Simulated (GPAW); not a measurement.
# TlCl (Pm-3m): G0W0 on several meshes in GPAW

Wanted: mesh dependence and cost of G0W0 for TlCl (Pm-3m).

Main program and level: GPAW 26.7.0; LDA and many-body steps on it, plane waves.

The database entry behind the starting cell differs from later determinations by our own check (0.1 to 0.3 % short, probably kX units), so it need not match the best structure at ambient conditions.

### Step 1. The starting structure

It takes space group Pm-3m (No. 221, cubic). The conventional cell has a = 3.834 Å, b = 3.834 Å, c = 3.834 Å, α = 90.00°, β = 90.00°, γ = 90.00°. Nearest to Tl lie 8 Cl at 3.32 Å. Nearest to Cl lie 8 Tl at 3.32 Å. Farther neighbours and most contacts between anions are not listed.

As a file:

```xyz
2
Lattice="3.8340 0.0000 0.0000 0.0000 3.8340 0.0000 0.0000 0.0000 3.8340" Properties=species:S:1:pos:R:3 pbc="T T T"
Tl    0.0000    0.0000    0.0000
Cl    1.9170    1.9170    1.9170
```

The cell and positions come from the Crystallography Open Database and are kept as given unless a step says otherwise. Spin-orbit coupling is left out unless a step names it.

### Step 2. Empty states on the mesh, 4×4×4 mesh, 371 bands

This step: GPAW 26.7.0; DFT, LDA, plane waves, PAW.

The sums over transitions need many empty states on a uniform mesh; this step solves for them.

run.py reads:

```python
import json
import numpy as np
from gpaw.mpi import world
from gpaw import GPAW

calc = GPAW('gs.gpw').fixed_density(kpts={'size': (4, 4, 4), 'gamma': True},
    parallel={'domain': 1, 'band': 1},
    txt='nscf.txt')
calc.diagonalize_full_hamiltonian(nbands=371)
calc.write('full.gpw', mode='all')
res = {}
kpts = calc.get_ibz_k_points()
res['kpts'] = kpts
res['eigenvalues'] = [calc.get_eigenvalues(kpt=k) for k in range(len(kpts))]
res['n_electrons'] = calc.get_number_of_electrons()

if world.rank == 0:
    with open('result.json', 'w') as f:
        json.dump(res, f, default=lambda x: x.tolist())
```

Command:

```
> mpirun -n 4 gpaw python run.py
```

Numbers of over 12 decimals in the logs are rounded to 6 here.

Log:

```text
Diagonalizing LCAO Hamiltonian
Converting LCAO to pw mode
convergence criteria:
- Maximum integral of absolute [eigenst]ate change: 4e-08 eV^2 / valence electron
maximum number of iterations: 100

SCF iterations
|iter     |     time |      energy | eigst |  dens |
|iter:   1|  |             | +1.22 |       |
|iter:   2|  |             | +0.18 |       |
|iter:   3|  |             | -0.68 |       |
[...]
|iter:   9|  |             | -6.38 |       |
|iter:  10|  |             | -7.21 |       |
|iter:  11|  |             | -7.87c|       |
SCF steps: 11
  __  _  _
 | _ |_)|_||  |
 |__||  | ||/\| - 26.7.0

Input parameters:
  mode=PW(ecut=450.000000),
  convergence={'density': 1e-06, 'bands': -3},
  gpts=array([20, 20, 20]),
  kpts=MonkhorstPack(size=(4, 4, 4), gamma=True),
  maxiter=100,
  nbands=17,
  occupations=Occupations(name='fermi-dirac', width=0.001, fixmagmom=False),
  parallel={'domain': 1, 'band': 1},
  xc=XC(name='LDA')
Matrix size: 1221x1221
# Writing to full.gpw (mode='all')
  [... matrices ...]

timing:  # [seconds]
  Total: 4.807  # ━━━━━━━━━━━━━━━━━━━━━━━━━━━━━━━━━━━━━━━━━━━━━━━━━━━━━━━━━━━
```

It took 9.3 s on 4 MPI ranks of Intel Xeon 6975P-C (Granite Rapids), shared host; peak memory 1.1 GiB.

Numbers from this step:

```
gap                                                           : 1.821 eV
k of the valence top                                          : 0.5, 0, 0
k of the conduction bottom                                    : 0.5, 0, 0
least direct gap                                              : 1.821 eV
k points computed                                             : 10
lowest point of the top converged band, above the valence top : 190.2944 eV
```

On this mesh the gap is 1.821 eV.

### Step 3. 4×4×4

G0W0 replaces the xc potential by the self-energy, built once from these orbitals. Only a window of levels is corrected, while the sums run over the empty bands that the input names.

This step: G0W0 on LDA, plane waves, PAW.

run.py reads:

```python
import json
import numpy as np
from gpaw.mpi import world
from gpaw.response.g0w0 import G0W0

gw = G0W0('full.gpw',
    filename='gw',
    kpts=[0, 4],
    bands=(8, 12),
    ecut=60,
    nbands=59,
    integrate_gamma='WS',
    ppa=True)
gw.calculate()
res = {mode: {k: v for k, v in r.items() if k != 'sigma_eskwn'}
       for mode, r in gw.all_results.items()}

if world.rank == 0:
    with open('result.json', 'w') as f:
        json.dump(res, f, default=lambda x: x.tolist())
```

Command:

```
> mpirun -n 4 gpaw python run.py
```

Log:

```text
Using integrator: PointIntegrator
FrequencyGridDescriptor(from 0.000+0.000j to 0.000+27.211j eV, 2 points)
Nonperiodic BCs:  [False False False]
Using integrator: PointIntegrator
FrequencyGridDescriptor(from 0.000+0.000j to 0.000+27.211j eV, 2 points)
Nonperiodic BCs:  [False False False]
  ___  _ _ _
 |   || | | |
 | | || | | |
 |__ ||_____|
 |___|

BZ k-points: Symmetries present (total): 48

  [... matrices ...]
64 k-points: 4 x 4 x 4 Monkhorst-Pack grid + [1/8,1/8,1/8]
10 k-points in the irreducible part of the Brillouin zone
       k-points in crystal coordinates                weights
   0:     0.00000000    0.00000000    0.00000000          1/64
   1:     0.25000000    0.00000000    0.00000000          6/64
   2:     0.25000000    0.25000000    0.00000000         12/64
   3:     0.25000000    0.25000000    0.25000000          8/64
   4:     0.50000000    0.00000000    0.00000000          3/64
   5:     0.50000000    0.25000000    0.00000000         12/64
   6:     0.50000000    0.25000000    0.25000000         12/64
   7:     0.50000000    0.50000000    0.00000000          3/64
   8:     0.50000000    0.50000000    0.25000000          6/64
   9:     0.50000000    0.50000000    0.50000000          1/64

Distributing spins, k-points and bands (1 x 2 x 4) over 4 processes
Number of blocks: 1

Quasi particle states:
k-points (IBZ indices): [0, 4]
Band range: (8, 12)
  [... matrices ...]
Computational parameters:
Plane wave cut-off: 60 eV
Number of bands: 59
Coulomb cutoff: None
Broadening: 0.1 eV

fxc modes: GW
Kernel: RPA
Using Godby-Needs plasmon-pole approximation:
  Fitting energy: i*E0, E0 = 1.000 Hartree
Summing all q:

Calculating screened Coulomb potential
No Coulomb truncation
FrequencyGridDescriptor(from 0.000+0.000j to 0.000+27.211j eV, 2 points)
Removing empty qpoint cache files...

Calculating chi0 body with:
    Ground state adapter containing:
    Number of spins: 1
    Number of kpoints: 64
    Number of irreducible kpoints: 10
    Number of completely occupied states: 10
    Number of partially occupied states: 10
    Occupied states memory: 1.220703125 M / cpu

    Linear response parametrization:
    q_c: [0.0, 0.0, 0.0]
    Number of frequency points: 2
    Planewave cutoff: 60.0
    Number of bands: 59
    Number of planewaves: 57
    Broadening (eta): 1e-06
    comm.size: 4
    kncomm.size: 4
    blockcomm.size: 1

    Memory estimate of potentially large arrays:
        chi0_wGG: 0.099152 M / cpu
Integrating chi0 body.

Symmetries of q_c:
    Direct symmetries (Uq -> q): 48
    Indirect symmetries (TUq -> q): 0
In total 48 allowed symmetries.

  [... matrices ...]
10 groups of equivalent kpoints. 84.375% reduction.

Integral kind: response function
Integrating chi0 head and wings.

Symmetries of q_c:
    Direct symmetries (Uq -> q): 48
    Indirect symmetries (TUq -> q): 0
In total 48 allowed symmetries.

  [... matrices ...]
10 groups of equivalent kpoints. 84.375% reduction.

Integral kind: response function wings

Calculating chi0 body with:
    Ground state adapter containing:
    Number of spins: 1
    Number of kpoints: 64
    Number of irreducible kpoints: 10
    Number of completely occupied states: 10
    Number of partially occupied states: 10
    Occupied states memory: 1.220703125 M / cpu

    Linear response parametrization:
[... the further q-points ...]

Results:
f:      Occupation numbers
eps:     KS-eigenvalues [eV]
vxc:     KS vxc [eV]
exx:     Exact exchange [eV]
sigma:   Self-energies [eV]
dsigma:  Self-energy derivatives
Z:       Renormalization factors
qp:      QP-energies [eV]

k-point 0 (0): (0.000, 0.000, 0.000)                GW
band       f     eps     vxc     exx   sigma  dsigma       Z      qp
                                                                   GW
   8   1.000   1.430 -15.960 -20.008   3.383  -0.297   0.771   0.917
   9   1.000   1.430 -15.960 -20.008   3.383  -0.297   0.771   0.917
  10   0.000  10.545 -10.161  -5.264  -3.956  -0.213   0.825  11.321
  11   0.000  10.545 -10.161  -5.264  -3.956  -0.213   0.825  11.321

k-point 1 (4): (0.500, 0.000, 0.000)                GW
band       f     eps     vxc     exx   sigma  dsigma       Z      qp
                                                                   GW
   8   1.000   1.886 -16.985 -20.928   3.345  -0.294   0.773   1.424
   9   1.000   2.965 -17.515 -19.813   2.094  -0.259   0.794   2.803
  10   0.000   4.786 -10.928  -7.035  -2.894  -0.206   0.829   5.614
  11   0.000   9.289 -11.798  -6.634  -3.604  -0.210   0.826  10.579
```

Elapsed: 14 s, on 4 MPI ranks; peak memory 1.1 GiB.

This step gave:

* G0W0 gap on the points computed: 2.811 eV
* least direct G0W0 gap on the computed points: 2.811 eV
* Z at the valence top: 0.7943
* Z at the conduction bottom: 0.8293
* starting gap on the mesh: 1.821 eV
* k of the valence top: 0.5, 0, 0
* k of the conduction bottom: 0.5, 0, 0

The gap on the mesh goes from 1.82 eV to 2.81 eV, a correction of +0.99 eV.

### Step 4. Empty states on the mesh, 6×6×6 mesh, 69 bands

This step: DFT, LDA, plane waves, PAW.

run.py reads:

```python
import json
import numpy as np
from gpaw.mpi import world
from gpaw import GPAW

calc = GPAW('gs.gpw').fixed_density(kpts={'size': (6, 6, 6), 'gamma': True},
    nbands=80,
    convergence={'bands': 69},
    txt='nscf.txt')
calc.write('full.gpw', mode='all')
res = {}
kpts = calc.get_ibz_k_points()
res['kpts'] = kpts
res['eigenvalues'] = [calc.get_eigenvalues(kpt=k) for k in range(len(kpts))]
res['n_electrons'] = calc.get_number_of_electrons()

if world.rank == 0:
    with open('result.json', 'w') as f:
        json.dump(res, f, default=lambda x: x.tolist())
```

Command:

```
> mpirun -n 4 gpaw python run.py
```

Log:

```text
Diagonalizing LCAO Hamiltonian
Converting LCAO to pw mode
convergence criteria:
- Maximum integral of absolute [eigenst]ate change: 4e-08 eV^2 / valence electron
maximum number of iterations: 100

SCF iterations
|iter     |     time |      energy | eigst |  dens |
|iter:   1|  |             | +3.95 |       |
|iter:   2|  |             | +2.74 |       |
|iter:   3|  |             | +1.59 |       |
[...]
|iter:  17|  |             | -6.90 |       |
|iter:  18|  |             | -7.23 |       |
|iter:  19|  |             | -7.62c|       |
SCF steps: 19
  __  _  _
 | _ |_)|_||  |
 |__||  | ||/\| - 26.7.0

Input parameters:
  mode=PW(ecut=450.000000),
  convergence={'bands': 69},
  gpts=array([20, 20, 20]),
  kpts=MonkhorstPack(size=(6, 6, 6), gamma=True),
  maxiter=100,
  nbands=80,
  occupations=Occupations(name='fermi-dirac', width=0.001, fixmagmom=False),
  parallel={},
  xc=XC(name='LDA')
# Writing to full.gpw (mode='all')
  [... matrices ...]

timing:  # [seconds]
  Total: 0.086  # ━━━━━━━━━━━━━━━━━━━━━━━━━━━━━━━━━━━━━━━━━━━━━━━━━━━━━━━━━━━
```

It took 16 s on 4 MPI ranks; peak memory 0.7 GiB; 62 s of CPU time.

Numbers from this step:

```
gap                                                           : 1.821 eV
k of the valence top                                          : 0.5, 0, 0
k of the conduction bottom                                    : 0.5, 0, 0
least direct gap                                              : 1.821 eV
k points computed                                             : 20
lowest point of the top converged band, above the valence top : 52.3385 eV
```

On this mesh the gap is 1.821 eV.

### Step 5. 6×6×6

This step: G0W0 on LDA, plane waves, PAW.

run.py reads:

```python
import json
import numpy as np
from gpaw.mpi import world
from gpaw.response.g0w0 import G0W0

gw = G0W0('full.gpw',
    filename='gw',
    kpts=[0, 10],
    bands=(8, 12),
    ecut=60,
    nbands=59,
    integrate_gamma='WS',
    ppa=True)
gw.calculate()
res = {mode: {k: v for k, v in r.items() if k != 'sigma_eskwn'}
       for mode, r in gw.all_results.items()}

if world.rank == 0:
    with open('result.json', 'w') as f:
        json.dump(res, f, default=lambda x: x.tolist())
```

Command:

```
> mpirun -n 4 gpaw python run.py
```

Log:

```text
Using integrator: PointIntegrator
FrequencyGridDescriptor(from 0.000+0.000j to 0.000+27.211j eV, 2 points)
Nonperiodic BCs:  [False False False]
Using integrator: PointIntegrator
FrequencyGridDescriptor(from 0.000+0.000j to 0.000+27.211j eV, 2 points)
Nonperiodic BCs:  [False False False]
  ___  _ _ _
 |   || | | |
 | | || | | |
 |__ ||_____|
 |___|

BZ k-points: Symmetries present (total): 48

  [... matrices ...]
216 k-points: 6 x 6 x 6 Monkhorst-Pack grid + [1/12,1/12,1/12]
20 k-points in the irreducible part of the Brillouin zone
       k-points in crystal coordinates                weights
   0:     0.00000000    0.00000000    0.00000000          1/216
   1:     0.16666667    0.00000000    0.00000000          6/216
   2:     0.16666667    0.16666667    0.00000000         12/216
[...]
9:     0.33333333    0.33333333    0.33333333          8/216
          ...
  19:     0.50000000    0.50000000    0.50000000          1/216

Distributing spins, k-points and bands (1 x 2 x 4) over 4 processes
Number of blocks: 1

Quasi particle states:
k-points (IBZ indices): [0, 10]
Band range: (8, 12)
  [... matrices ...]
Computational parameters:
Plane wave cut-off: 60 eV
Number of bands: 59
Coulomb cutoff: None
Broadening: 0.1 eV

fxc modes: GW
Kernel: RPA
Using Godby-Needs plasmon-pole approximation:
  Fitting energy: i*E0, E0 = 1.000 Hartree
Summing all q:

Calculating screened Coulomb potential
No Coulomb truncation
FrequencyGridDescriptor(from 0.000+0.000j to 0.000+27.211j eV, 2 points)
Removing empty qpoint cache files...

Calculating chi0 body with:
    Ground state adapter containing:
    Number of spins: 1
    Number of kpoints: 216
    Number of irreducible kpoints: 20
    Number of completely occupied states: 10
[...]
Number of frequency points: 2
    Planewave cutoff: 60.0
    Number of bands: 59
    Number of planewaves: 57
    Broadening (eta): 1e-06
    comm.size: 4
    kncomm.size: 4
    blockcomm.size: 1

    Memory estimate of potentially large arrays:
        chi0_wGG: 0.099152 M / cpu
Integrating chi0 body.

Symmetries of q_c:
    Direct symmetries (Uq -> q): 48
    Indirect symmetries (TUq -> q): 0
In total 48 allowed symmetries.

  [... matrices ...]
20 groups of equivalent kpoints. 90.740741% reduction.

Integral kind: response function
Integrating chi0 head and wings.

Symmetries of q_c:
    Direct symmetries (Uq -> q): 48
    Indirect symmetries (TUq -> q): 0
In total 48 allowed symmetries.

  [... matrices ...]
20 groups of equivalent kpoints. 90.740741% reduction.

Integral kind: response function wings

Calculating chi0 body with:
    Ground state adapter containing:
    Number of spins: 1
    Number of kpoints: 216
    Number of irreducible kpoints: 20
    Number of completely occupied states: 10
    Number of partially occupied states: 10
[... the further q-points ...]

Results:
f:      Occupation numbers
eps:     KS-eigenvalues [eV]
vxc:     KS vxc [eV]
exx:     Exact exchange [eV]
sigma:   Self-energies [eV]
dsigma:  Self-energy derivatives
Z:       Renormalization factors
qp:      QP-energies [eV]

k-point 0 (0): (0.000, 0.000, 0.000)                GW
band       f     eps     vxc     exx   sigma  dsigma       Z      qp
                                                                   GW
   8   1.000   1.430 -15.960 -19.995   3.363  -0.299   0.770   0.913
   9   1.000   1.430 -15.960 -19.995   3.363  -0.299   0.770   0.913
  10   0.000  10.545 -10.161  -5.269  -3.932  -0.216   0.822  11.334
[...]
k-point 1 (10): (0.500, 0.000, 0.000)                GW
band       f     eps     vxc     exx   sigma  dsigma       Z      qp
                                                                   GW
[...]
10   0.000   4.786 -10.928  -7.109  -2.811  -0.202   0.832   5.625
  11   0.000   9.289 -11.798  -6.634  -3.577  -0.226   0.816  10.584
```

Run time: 42 s. Hardware: 4 MPI ranks; peak memory 1.4 GiB.

Numbers from this step:

| Quantity | Value |
| --- | --- |
| G0W0 gap on the points computed | 2.829 eV |
| least direct G0W0 gap on the computed points | 2.829 eV |
| Z at the valence top | 0.7953 |
| Z at the conduction bottom | 0.8318 |
| starting gap on the mesh | 1.821 eV |
| k of the valence top | 0.5, 0, 0 |
| k of the conduction bottom | 0.5, 0, 0 |

Against G0W0 in GPAW (4×4×4 mesh, 59 bands, screening to 60 eV, Godby-Needs plasmon pole), the gap moves by +0.019 eV.

### Step 6. Side by side

Times are wall times on 4 MPI ranks of Intel Xeon 6975P-C (Granite Rapids), shared host, good to a factor of about two.

```csv
run,mesh,bands,screening cutoff (eV),DFT gap (eV),gap on the mesh (eV),direct (eV),time
4×4×4,4×4×4,59,60,1.821,2.811,2.811,14 s
6×6×6,6×6×6,59,60,1.821,2.829,2.829,42 s
```

### Step 7. Results

```json
{
  "4×4×4": "2.811 eV",
  "6×6×6": "2.829 eV",
  "known limits": "not at the basis limit; no spin-orbit coupling; coarse k mesh"
}
```

In words: 6×6×6: +0.019 eV against 4×4×4. Bands and cutoff are finite, so the gap is not at the basis limit. The miss can reach some tenths of an eV and take either sign; the mesh is an error of its own. These stock PAW sets were not made for GW. In the G0W0 runs levels were corrected at 2 k points alone, so a gap called «on the mesh» is the least over those, and an edge elsewhere would be missed. The 4×4×4 mesh is coarse for this cell, which bears on the long-range parts of exchange and screening. Where an edge is built on 6p states of lead, bismuth or thallium, scalar-relativistic gaps usually stand too wide, by a few tenths to over one eV. The many-body steps are scalar-relativistic: spin-orbit coupling is not in them.

[Paths, hosts, dates, memory and timing lines, banners, echoed tables and standing remarks are left out of the program output.]

[Logs are printed without paths, hosts, clocks, repeated set-up lines and the standing remarks that a program may print on its own settings, such as how far it seeks lower states.]

[Runs of the session that timed out or met a known fault of the program may be left out.]

[Hosts, paths, dates, database ids (printed as entryN), source tags and the programs' standing remarks are cut or masked in the printed files.]
